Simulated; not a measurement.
# Optical response of a layer of MnF2 (model structure), part 2 of 2

Aim: how much light one layer of MnF2 (model structure) absorbs, and at which energies. The structure is a model built here, which may or may not match a known phase.

DFT, PBE, plane-wave PAW, default files, scalar-relativistic, independent-particle optical response without local fields.

So far: Starting point; Relaxation.

## Step 3: Ground state and bands

The self-consistent density comes first; it also tells whether there is a gap, which decides the occupations and the need for a Drude term.

This step: DFT, PBE, plane-wave PAW, default files, scalar-relativistic, ground state.

The cell differs from the one that the last finished run ended in (c 28.248 → 16.920 Å).

The input, input.yaml:

```yaml
crystal:
  lattice:
    - [3.3419570908, 3.4e-09, 0.0]
    - [1.6709785424, 2.8942197407, 0.0]
    - [0.0, 0.0, 16.92]
  atoms:
    - { symbol: Mn, position: [0.6666666667, 0.6666666667, 0.5], spin: 4.0 }
    - { symbol: F, position: [0.0, 0.0, 0.5568165905] }
    - { symbol: F, position: [0.3333333333, 0.3333333333, 0.4431834095] }
magnetization:
  spin_polarized: true
kpoints:
  mp_grid: { grid: [9, 9, 1] }
  band_path:
    path:
      - [0.0, 0.0, 0.0]
      - [0.0, -0.5, 0.0]
      - [0.33333333, -0.33333333, 0.0]
      - [0.0, 0.0, 0.0]
    npoints: 20
scf:
  occupations: { method: fermi_dirac, width: 0.05 }
  n_extra_bands: 9
hamiltonian:
  xc: pbe
  pseudopotentials: { kind: paw }
output:
  forces: true
  stress: true
  populations: true
  write_bands: true
```

On the command line:

```
$ dft run input.yaml --threads 4 --pin off --max-ram 8192MiB --backend cpu --events-out ev --progress --plain --runs-dir out
```

Numbers of over 12 decimals in the logs are rounded to 6 here.

Log:

```text
[...]
Crystal: 3 atoms, lattice volume = 163.656 Å³
Basis set: ecut = 420 eV, 3237 PW (Γ), exchange–correlation on 48×48×240 points (8 copies of the dense FFT grid, shifted against one another)
Bands: 24, of which v1, the nominal top of the filled ones, is band 15 counted from 1 (14 counted from 0)
Symmetry: 12 space group operations
[...]
k-points: 12 of 81
[...]
Starting moments: Σ|m| = 4 μB on 1 of 3 sites
[...]
SCF iter   1: F=—  HF=-5517.675730 eV  |F-HF|=—  |Δ(HF+E_count)|=         —  Δρ=4.83e-2 (↑4.83e-2 ↓3.58e-2)  dr2=4.10e0  dr2_m=1.63e0  M=5.000 μB ∫|m|=5.000 μB  β_m=0.30  ethr=3.10e-3  ⟨swp⟩=6.5  Hψ=2846  notcnv=0  defer=1
[...]
SCF iter   9: F=-5516.763052 eV  HF=-5516.763052 eV  |F-HF|=9.58e-9  |Δ(HF+E_count)|=   1.79e-8  Δρ=1.99e-6 (↑1.03e-6 ↓1.99e-6)  dr2=1.22e-8  dr2_m=8.43e-10  M=5.000 μB ∫|m|=5.001 μB  ethr=3.07e-10  ⟨swp⟩=9.2  Hψ=3068  notcnv=0
SCF 1 converged in 9 iterations: F = -5516.763052 eV  dr2 = 1.22e-8
[...]
NSCF: frozen V_eff on 61 k-points
SCF converged after 9 iterations
Magnetization: 5.0000 μB (17.0000 up, 12.0000 down)
Absolute magnetization: 5.0006 μB (∫|ρ↑−ρ↓|, with the PAW one-centre terms)
[...]
Per-site moments (μB) at R_I (Å): [(4.225747, 0.889228), (0.102895, 0.889228), (0.102895, 0.889228)]
Free energy (F): -5516.763052 eV
[...]
Internal energy: -5516.763052 eV  (E = F + TS)
E sigma→0 (E₀):  -5516.763052 eV
Fermi energy:    -1.594573 eV
[...]
--- Forces (eV/Å), atoms counted from 1 ---
  atom   1  Mn    -0.00000000     0.00000000     0.00000000
  atom   2  F      0.00000000     0.00000000    -0.00341644
  atom   3  F     -0.00000000     0.00000000     0.00341644
  max |Σ_I F_I| component: 2.31e-18 eV/Å
--- Stress (GPa, compression-positive) ---
        0.001024      -0.000000      -0.000000
       -0.000000       0.001024       0.000000
       -0.000000       0.000000      -0.006334
  P = ⅓ Tr σ = -0.0014 GPa (-0.014 kbar)
--- Band table (eV; the first three rows and the last of 24) ---
  k-point 0 ↑: bands = [... 11 lower, -6.9720, -4.6390, -4.6390, -4.1130, -2.7707, -2.7707, -0.4487, 1.8107, ... 5 higher]
  k-point 1 ↑: bands = [... 11 lower, -6.9124, -4.5886, -4.5656, -4.1327, -2.9229, -2.8105, -0.0814, 2.0712, ... 5 higher]
  k-point 2 ↑: bands = [... 11 lower, -6.8376, -4.5110, -4.4245, -4.2188, -3.2273, -2.8917, 0.8937, 2.7654, ... 5 higher]
  k-point 11 ↓: bands = [... 11 lower, -7.0171, -0.2060, 0.0627, 0.0627, 0.7876, 0.7876, 6.3474, 6.8507, ... 5 higher]
--- Löwdin populations: 3 sites ---
  site symbol       q [e]    m [muB]
     0     Mn     13.6056     4.7396
     1      F      7.6460     0.1203
     2      F      7.6460     0.1203
  spilling = 0.003532 (of n_electrons = 29.000000)
```

Wall time 1.8 s (4 threads of AMD EPYC 9R45, shared host); peak memory 0.59 GiB.

The column dr2 measures how far the density is from self-consistency, as an energy; F and HF (Harris–Foulkes) agree once it is small.

This step gave:

* free energy: -5516.7631 eV
* Fermi energy: -1.595 eV
* gap by band count: 2.322 eV
* magnetization: 5.000 μB
* absolute magnetization: 5.001 μB
* site moments: 4.226, 0.1029, 0.1029 μB
* electrons: 29
* symmetry operations: 12
* gap on the k-mesh: 2.322 eV
* gap on the path: 2.322 eV

There is a gap, 2.32 eV on the path, so no carriers' term is needed.

Both spins together. The electronic bands at the labelled points (eV, zero at the Fermi level; v1 is the highest filled band, c1 the lowest empty one):

```tsv
point	v4	v3	v2	v1	c1	c2	c3	c4
Γ	-3.04	-2.52	-1.18	-1.18	1.15	1.40	1.40	1.42
halfway	-2.80	-2.66	-1.70	-1.31	1.31	1.60	1.66	2.30
M	-2.80	-2.73	-1.91	-1.35	1.24	1.54	1.87	2.23
halfway	-2.70	-2.69	-1.89	-1.52	1.34	1.54	1.79	2.27
K	-2.64	-2.64	-1.77	-1.77	1.39	1.66	1.66	2.38
halfway	-2.78	-2.72	-1.73	-1.43	1.40	1.50	1.71	2.33
Γ	-3.04	-2.52	-1.18	-1.18	1.15	1.40	1.40	1.42
```

## Step 4: Spectrum

With the density converged, the vertical transitions are summed over the zone.

This step: DFT, PBE, plane-wave PAW, default files, scalar-relativistic, independent-particle optical response without local fields.

input.yaml, the sections that differ from step 3:

```yaml
kpoints:
  mp_grid: { grid: [9, 9, 1] }
scf:
  occupations: { method: gaussian, width: 0.02 }
output:
  optics:
    e_range: [0, 12]
    de: 0.05
    sigma: 0.15
    nscf_kmesh: { grid: [18, 18, 1] }
    bands: { spectra_wanted_up_to: 12 }
# crystal, magnetization, hamiltonian: as in step 3
```

Log:

```text
[...]
Crystal: 3 atoms, lattice volume = 163.656 Å³
Basis set: ecut = 420 eV, 3237 PW (Γ)
Bands: 21, of which v1, the nominal top of the filled ones, is band 15 counted from 1 (14 counted from 0)
Symmetry: 12 space group operations
[...]
k-points: 12 of 81
[...]
Starting moments: Σ|m| = 4 μB on 1 of 3 sites
[...]
SCF iter   1: F=—  HF=-5517.676777 eV  |F-HF|=—  |Δ(HF+E_count)|=         —  Δρ=4.83e-2 (↑4.83e-2 ↓3.58e-2)  dr2=4.10e0  dr2_m=1.63e0  M=5.000 μB ∫|m|=5.000 μB  β_m=0.30  ethr=3.10e-3  ⟨swp⟩=6.7  Hψ=2544  notcnv=0
[...]
SCF iter  12: F=-5516.763096 eV  HF=-5516.763096 eV  |F-HF|=3.09e-11  |Δ(HF+E_count)|=  6.37e-12  Δρ=7.33e-9 (↑5.74e-9 ↓7.33e-9)  dr2=1.95e-13  dr2_m=2.67e-15  M=5.000 μB ∫|m|=5.001 μB  ethr=1.00e-12  ⟨swp⟩=5.6  Hψ=1743  notcnv=0
SCF 1 converged in 12 iterations: F = -5516.763096 eV  dr2 = 1.95e-13
[...]
output.optics: what the bands over the 39 summed would add to eps1, eps2 and the energy-loss function is held between a lower and an upper bound (9 Lanczos steps). eps1, eps2 and their loss function (loss_summed_bands) are given on every row as the summed bands alone make them. Along an axis, on a row where the two bounds hold the loss function to about 1 % of the greater of itself and 0.5 % of |1/eps|, its cell (loss_completed) is given, with the completed eps1 and eps2 that it is formed of (a cell that is left empty reads nan in the table and null in the record). The two bounds hold it so along every axis on all 241 rows up to 12.000 eV. [rest of the remark cut]
SCF converged after 12 iterations
Magnetization: 5.0000 μB (17.0000 up, 12.0000 down)
Absolute magnetization: 5.0006 μB (∫|ρ↑−ρ↓|, with the PAW one-centre terms)
[...]
Per-site moments (μB) at R_I (Å): [(4.225751, 0.889228), (0.102897, 0.889228), (0.102897, 0.889228)]
Free energy (F): -5516.763096 eV
[...]
Internal energy: -5516.763096 eV  (E = F + TS)
E sigma→0 (E₀):  -5516.763096 eV
Fermi energy:    -1.609492 eV
[...]
--- Band table (eV; the first three rows and the last of 24) ---
  k-point 0 ↑: bands = [... 11 lower, -6.9718, -4.6390, -4.6390, -4.1131, -2.7707, -2.7707, -0.4484, 1.8129, ... 2 higher]
  k-point 1 ↑: bands = [... 11 lower, -6.9123, -4.5887, -4.5656, -4.1327, -2.9229, -2.8105, -0.0810, 2.0735, ... 2 higher]
  k-point 2 ↑: bands = [... 11 lower, -6.8374, -4.5110, -4.4245, -4.2189, -3.2273, -2.8917, 0.8941, 2.7679, ... 2 higher]
  k-point 11 ↓: bands = [... 11 lower, -7.0170, -0.2060, 0.0627, 0.0627, 0.7876, 0.7876, 6.3481, 6.8528, ... 2 higher]
```

Run time: 11 s. Hardware: 4 threads; peak memory 1.1 GiB.

Read-outs, printed or worked out from the files:

* static polarisability along x: 0.5855 Å
* onset (0.5 % absorbance, or the direct gap if higher): 4.681 eV
* strongest absorbance peak: 8.272 eV
* peak absorbance: 7.964 %
* least direct gap on the mesh: 2.322 eV
* bands summed: 39
* spectra valid up to: 16.59 eV
* program's estimate of the k-sum error in Im epsilon: 0.7 %
* electrons in the f-sum: 7.876

The absorbance of the free sheet, E ∥ x or y has structure finer than the step of the table below, so its rows give means over 0.5 eV, whole bins alone (the curve runs from 0 to 12 eV). Peaks (eV: height): 8.25: 7.93, 9.05: 6.80.

Table of absorbance of the free sheet, E ∥ x or y by photon energy; means over each step:

```tsv
photon energy (eV)	absorbance of the free sheet, E ∥ x or y (%)
2.0	2.5e-4
2.5	0.0228
3.0	0.0645
3.5	0.0949
4.0	0.137
4.5	0.315
5.0	0.502
5.5	0.418
6.0	0.373
6.5	1.26
7.0	4.05
7.5	4.80
8.0	5.98
8.5	5.72
9.0	5.20
9.5	2.33
10.0	2.24
10.5	2.44
11.0	2.68
11.5	2.82
```

The Im polarisability per area, E ∥ x or y has structure finer than the step of the table below, so its rows give means over 0.25 eV, whole bins alone (the curve runs from 0 to 12 eV). Peaks (eV: height): 8.250: 1.64, 9.050: 1.27.

Table of Im polarisability per area, E ∥ x or y by photon energy; means over each step:

```tsv
photon energy (eV)	Im polarisability per area, E ∥ x or y (Å)
2.00	2.9e-5
2.25	0.00227
2.50	0.0140
2.75	0.0263
3.00	0.0339
3.25	0.0388
3.50	0.0423
3.75	0.0475
4.00	0.0537
4.25	0.0613
4.50	0.102
4.75	0.171
5.00	0.159
5.25	0.137
5.50	0.120
5.75	0.106
6.00	0.0969
6.25	0.109
6.50	0.282
6.75	0.691
7.00	1.02
7.25	0.969
7.50	1.08
7.75	1.04
8.00	1.20
8.25	1.56
8.50	1.12
8.75	0.706
9.00	1.12
9.25	0.706
9.50	0.363
9.75	0.344
10.00	0.359
10.25	0.381
10.50	0.375
10.75	0.358
11.00	0.394
11.25	0.419
11.50	0.396
11.75	0.374
```

Re polarisability per area, E ∥ x or y against photon energy:

photon energy (eV), Re polarisability per area, E ∥ x or y (Å) and a bar from the least value:
```
     0.00       0.59 ################
     0.25       0.59 ################
     0.50       0.59 #################
     0.75       0.59 #################
     1.00       0.59 #################
     1.25       0.60 #################
     1.50       0.60 #################
     1.75       0.61 #################
     2.00       0.62 #################
     2.25       0.64 #################
     2.50       0.65 #################
     2.75       0.66 ##################
     3.00       0.67 ##################
     3.25       0.67 ##################
     3.50       0.69 ##################
     3.75       0.70 ##################
     4.00       0.72 ###################
     4.25       0.75 ###################
     4.50       0.81 ####################
     4.75       0.78 ###################
     5.00       0.75 ###################
     5.25       0.76 ###################
     5.50       0.79 ####################
     5.75       0.85 ####################
     6.00       0.94 ######################
     6.25       1.09 ########################
     6.50       1.34 ############################
     6.75       1.50 ##############################
     7.00       1.03 #######################
     7.25       1.01 #######################
     7.50       0.70 ##################
     7.75       0.72 ##################
     8.00       0.76 ###################
     8.25       0.33 #############
     8.50      -0.28 ####
     8.75       0.02 ########
     9.00       0.10 #########
     9.25      -0.52 
     9.50      -0.20 #####
     9.75      -0.01 ########
    10.00       0.05 #########
    10.25       0.11 #########
    10.50       0.09 #########
    10.75       0.14 ##########
    11.00       0.17 ##########
    11.25       0.14 ##########
    11.50       0.12 ##########
    11.75       0.14 ##########
    12.00       0.16 ##########
```

## Step 5: What came out

| Quantity | Value |
| --- | --- |
| gap on the path | 2.32 eV |
| static polarisability along x | 0.585 Å |
| onset (0.5 % absorbance, or the direct gap if higher) | 4.68 eV |
| strongest absorbance peak | 8.27 eV |
| peak absorbance | 7.96 % |

In words: At this level (PBE, independent particles) the MnF2 sheet has a static in-plane polarisability of 0.59 Å and absorbs 0.0 % of green light at normal incidence. The absorbance passes 0.5 % only at 4.68 eV, 2.36 eV above the least direct gap: the lowest transitions are weak or forbidden for this polarisation, or few states take part. In the base run the highest peak of the absorbance is 8.0 % of normally incident light, at 8.27 eV (E ∥ x, up to 12 eV). Excitons and phonon-assisted transitions are missing, and so are local fields; PBE gaps are as a rule too small, which pulls the onset down and the polarisability up. In the base run ε includes the program's bounded estimate of what the bands above those summed add. The magnetic state comes from one start and need not be the lowest. In the base run the cell is 16.9 Å high, and the in-plane polarisability is (ε − 1) times that height over 4π; a run in another cell uses its own height.

[Logs are printed without paths, hosts, clocks, repeated set-up lines and the standing remarks that a program may print on its own settings, such as how far it seeks lower states.]

[Hosts, paths, dates, database ids (printed as entryN), source tags and the programs' standing remarks are cut or masked in the printed files.]
